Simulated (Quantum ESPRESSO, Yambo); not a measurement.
## A GW run on BeTe (F-43m) in Yambo, with inputs changed

What do changed inputs do to GW on BeTe (F-43m)?

Main program and level: Yambo 5.3.0; PBE and many-body steps on it, plane waves.

Most raw output is cut from this account.

**1. Starting point**

Symmetry: F-43m, No. 216, cubic system. Conventional cell: a = 5.663 Å, b = 5.663 Å, c = 5.663 Å, α = 90.00°, β = 90.00°, γ = 90.00°. Nearest to Be lie 4 Te at 2.45 Å. Nearest to Te lie 4 Be at 2.45 Å. Farther neighbours and most contacts between anions are not listed.

Structure file:

```
Be Te
1.0
     0.00000    2.83146    2.83146
     2.83146    0.00000    2.83146
     2.83146    2.83146    0.00000
Be Te
1 1
Direct
  0.00000 0.00000 0.00000
  0.75000 0.75000 0.75000
```

The cell and positions are those that the Materials Project relaxed with its own functionals (PBE, PBE+U or r2SCAN), kept fixed. Spin-orbit coupling is left out unless a step names it.

**2. Base**

This step: Yambo 5.3.0; G0W0 on PBE, plane waves, norm-conserving pseudopotentials.

G0W0 replaces the xc potential by the self-energy, built once from these orbitals. Only a window of levels is corrected, while the sums run over the empty bands that the input names.

The input, gw1.in:

```
HF_and_locXC
gw0
dyson
ppa
em1d
rim_cut
RandQpts= 1000000
RandGvec= 1 RL
EXXRLvcs= 88 Ry
VXCRLvcs= 352 Ry
Chimod= "HARTREE"
% BndsRnXp
 1 | 124 |
%
NGsBlkXp= 13 Ry
% LongDrXp
 1 | 1 | 1 |
%
% GbndRnge
 1 | 124 |
%
DysSolver= "n"
ExtendOut
PPAPntXp= 27.21138 eV
% QPkrange
 1 | 1 | 13 | 16 |
 7 | 7 | 13 | 16 |
%
```

Run with:

```bash
> OMP_NUM_THREADS=1 mpirun -n 4 yambo -F gw1.in -J gw1 -C gw1 > gw1.log
```

Run time: 2 min. Hardware: 4 MPI ranks of Arm Neoverse V1, shared host; peak memory 1.6 GiB.

This step gave:

* G0W0 gap on the points computed: 2.816 eV
* starting gap on the mesh: 2.027 eV
* k of the valence top: 0, 0, 0
* k of the conduction bottom: 0, -0.5, -0.5
* least direct G0W0 gap on the computed points: 4.688 eV
* Z at the valence top: 0.8053
* Z at the conduction bottom: 0.8174

The gap on the mesh goes from 2.03 eV to 2.82 eV, a correction of +0.79 eV.

**3. More G vectors in the random integration**

gw2.in, as its differences from gw1.in of step 2:

```diff
@@ -7,3 +7,3 @@
 RandQpts= 1000000
-RandGvec= 1 RL
+RandGvec= 59 RL
 EXXRLvcs= 88 Ry
@@ -28 +28,2 @@
 %
+QpgFull
```

Run with:

```bash
> OMP_NUM_THREADS=1 mpirun -n 4 yambo -F gw2.in -J gw2,gw1_W -C gw2 > gw2.log
```

The job ended after 2.1 min (4 MPI ranks; peak memory 1.6 GiB; 8.2 min of CPU time).

This step gave:

* G0W0 gap on the points computed: 2.829 eV
* starting gap on the mesh: 2.027 eV
* k of the valence top: 0, 0, 0
* k of the conduction bottom: 0, -0.5, -0.5
* least direct G0W0 gap on the computed points: 4.697 eV
* Z at the valence top: 0.8048
* Z at the conduction bottom: 0.8169

Against G0W0 in Yambo (4×4×4 mesh, 124 bands, screening to 176.9 eV, Godby-Needs plasmon pole), the gap moves by +0.013 eV.

**4. Damping of G**

gw3.in, as its differences from gw2.in of step 3:

```diff
@@ -7,3 +7,3 @@
 RandQpts= 1000000
-RandGvec= 59 RL
+RandGvec= 1 RL
 EXXRLvcs= 88 Ry
@@ -28,2 +28,2 @@
 %
-QpgFull
+GDamping= 0.5 eV
```

Run with:

```bash
> OMP_NUM_THREADS=1 mpirun -n 4 yambo -F gw3.in -J gw3,gw1_W -C gw3 > gw3.log
```

The job ended after 51 s (4 MPI ranks; peak memory 1.6 GiB).

This step gave:

| Item | Value |
| --- | --- |
| G0W0 gap on the points computed | 2.818 eV |
| starting gap on the mesh | 2.027 eV |
| k of the valence top | 0, 0, 0 |
| k of the conduction bottom | 0, -0.5, -0.5 |
| least direct G0W0 gap on the computed points | 4.691 eV |

Against G0W0 in Yambo (4×4×4 mesh, 124 bands, screening to 176.9 eV, Godby-Needs plasmon pole), the gap moves by +0.002 eV.

**5. No random integration**

gw4.in, as its differences from gw3.in of step 4:

```diff
@@ -6,3 +6,3 @@
 rim_cut
-RandQpts= 1000000
+RandQpts= 0
 RandGvec= 1 RL
@@ -28,2 +28 @@
 %
-GDamping= 0.5 eV
```

Run with:

```bash
> OMP_NUM_THREADS=1 mpirun -n 4 yambo -F gw4.in -J gw4,gw1_W -C gw4 > gw4.log
```

Elapsed: 51 s, on 4 MPI ranks; peak memory 1.6 GiB; 3.4 min of CPU time.

Numbers from this step:

- G0W0 gap on the points computed: 2.777 eV
- starting gap on the mesh: 2.027 eV
- k of the valence top: 0, 0, 0
- k of the conduction bottom: 0, -0.5, -0.5
- least direct G0W0 gap on the computed points: 4.651 eV
- Z at the valence top: 0.8099
- Z at the conduction bottom: 0.8222

**6. Fewer bands in the self-energy**

gw5.in, as its differences from gw4.in of step 5:

```diff
@@ -6,3 +6,3 @@
 rim_cut
-RandQpts= 0
+RandQpts= 1000000
 RandGvec= 1 RL
@@ -19,3 +19,3 @@
 % GbndRnge
- 1 | 124 |
+ 1 | 24 |
 %
```

Run with:

```bash
> OMP_NUM_THREADS=1 mpirun -n 4 yambo -F gw5.in -J gw5,gw1_W -C gw5 > gw5.log
```

Elapsed: 15 s, on 4 MPI ranks; peak memory 1.6 GiB; 59 s of CPU time.

This step gave:

```
G0W0 gap on the points computed              : 2.413 eV
starting gap on the mesh                     : 2.027 eV
k of the valence top                         : 0, 0, 0
k of the conduction bottom                   : 0, -0.5, -0.5
least direct G0W0 gap on the computed points : 4.525 eV
Z at the valence top                         : 0.8198
Z at the conduction bottom                   : 0.8281
```

**7. Field direction**

gw6.in, as its differences from gw5.in of step 6:

```diff
@@ -16,6 +16,6 @@
 % LongDrXp
- 1 | 1 | 1 |
+ 0 | 0 | 1 |
 %
 % GbndRnge
- 1 | 24 |
+ 1 | 124 |
 %
```

Run with:

```bash
> OMP_NUM_THREADS=1 mpirun -n 4 yambo -F gw6.in -J gw6 -C gw6 > gw6.log
```

Elapsed: 2 min, on 4 MPI ranks; peak memory 1.6 GiB.

This step gave:

```yaml
g0w0_gap_on_the_points_computed: 2.816 eV
starting_gap_on_the_mesh: 2.027 eV
k_of_the_valence_top: 0, 0, 0
k_of_the_conduction_bottom: 0, -0.5, -0.5
least_direct_g0w0_gap_on_the_computed_points: 4.688 eV
```

Against G0W0 in Yambo (4×4×4 mesh, 124 bands, screening to 176.9 eV, Godby-Needs plasmon pole), the gap moves by −0.0001 eV.

**8. K-point beyond the list**

The input, gw8.in:

```
HF_and_locXC
gw0
dyson
ppa
em1d
rim_cut
RandQpts= 1000000
RandGvec= 1 RL
EXXRLvcs= 88 Ry
VXCRLvcs= 352 Ry
Chimod= "HARTREE"
% BndsRnXp
 1 | 124 |
%
NGsBlkXp= 13 Ry
% LongDrXp
 1 | 1 | 1 |
%
% GbndRnge
 1 | 124 |
%
DysSolver= "n"
ExtendOut
PPAPntXp= 27.21138 eV
% QPkrange
 11 | 11 | 14 | 15 |
%
```

Run with:

```bash
> OMP_NUM_THREADS=1 mpirun -n 4 yambo -F gw8.in -J gw8,gw1_W -C gw8 > gw8.log
```

Run time: 100 s. Hardware: 4 MPI ranks; peak memory 1.6 GiB; 6.6 min of CPU time.

The run ended normally, though the input holds a fault or crude settings.

The fault put into this input: k-point beyond the list. It printed a gap of 2.82 eV, the value of the sound run: the program fell back on what its files hold, so an unchanged gap is no proof of convergence.

**9. More bands than the database holds**

The input, gw9.in:

```
HF_and_locXC
gw0
dyson
ppa
em1d
rim_cut
RandQpts= 1000000
RandGvec= 1 RL
EXXRLvcs= 88 Ry
VXCRLvcs= 352 Ry
Chimod= "HARTREE"
% BndsRnXp
 1 | 372 |
%
NGsBlkXp= 13 Ry
% LongDrXp
 1 | 1 | 1 |
%
% GbndRnge
 1 | 372 |
%
DysSolver= "n"
ExtendOut
PPAPntXp= 27.21138 eV
% QPkrange
 1 | 1 | 13 | 16 |
 7 | 7 | 13 | 16 |
%
```

Run with:

```bash
> OMP_NUM_THREADS=1 mpirun -n 4 yambo -F gw9.in -J gw9 -C gw9 > gw9.log
```

It took 2.6 s on 4 MPI ranks; peak memory 0.98 GiB.

The run stopped with an error after 2.6 s.

The program's words: [ERROR] STOP signal received while in[05.01] Setup: observables and procedures [ERROR] Error in parallel wf distribution (Dipole ic)

The fault put into this input: more bands than the database holds.

**10. Side by side**

Times are wall times on 4 MPI ranks of Arm Neoverse V1, shared host, good to a factor of about two.

```
                                     run   mesh  bands  screening cutoff (eV)  DFT gap (eV)  gap on the mesh (eV)  direct (eV)     time
                                    base  4×4×4    124                  176.9         2.027                 2.816        4.688    2 min
more G vectors in the random integration  4×4×4    124                  176.9         2.027                 2.829        4.697  2.1 min
                            damping of G  4×4×4    124                  176.9         2.027                 2.818        4.691     51 s
                   no random integration  4×4×4    124                  176.9         2.027                 2.777        4.651     51 s
          fewer bands in the self-energy  4×4×4     24                  176.9         2.027                 2.413        4.525     15 s
                         field direction  4×4×4    124                  176.9         2.027                 2.816        4.688    2 min
```

**11. Summary of results**

| Quantity | Value |
| --- | --- |
| base | 2.816 eV |
| more G vectors in the random integration | 2.829 eV |
| damping of G | 2.818 eV |
| no random integration | 2.777 eV |
| fewer bands in the self-energy | 2.413 eV |
| field direction | 2.816 eV |
| known limits | not at the basis limit; no spin-orbit coupling; coarse k mesh |

In words: More G vectors in the random integration: +0.013 eV against base (keys changed: RandGvec and QpgFull; the shift is their joint effect). Damping of G: +0.002 eV against base (keys changed: GDamping). No random integration: −0.039 eV against base (keys changed: RandQpts). Fewer bands in the self-energy: −0.404 eV against base (keys changed: GbndRnge). Field direction: no change against base (keys changed: LongDrXp). Bands and cutoff are finite, so the gap is not at the basis limit. The miss can reach some tenths of an eV and take either sign; the mesh is an error of its own. In the G0W0 runs levels were corrected at 2 k points alone, so a gap called «on the mesh» is the least over those, and an edge elsewhere would be missed. The 4×4×4 mesh is coarse for this cell, which bears on the long-range parts of exchange and screening. The many-body steps are scalar-relativistic: spin-orbit coupling is not in them.

[Paths, hosts, dates, memory and timing lines, banners, echoed tables and standing remarks are left out of the program output.]

[Logs are printed without paths, hosts, clocks, repeated set-up lines and the standing remarks that a program may print on its own settings, such as how far it seeks lower states.]

[Runs of the session that timed out or met a known fault of the program may be left out.]

[Hosts, paths, dates, database ids (printed as entryN), source tags and the programs' standing remarks are cut or masked in the printed files.]

[This study's Quantum ESPRESSO runs used version 7.5.]
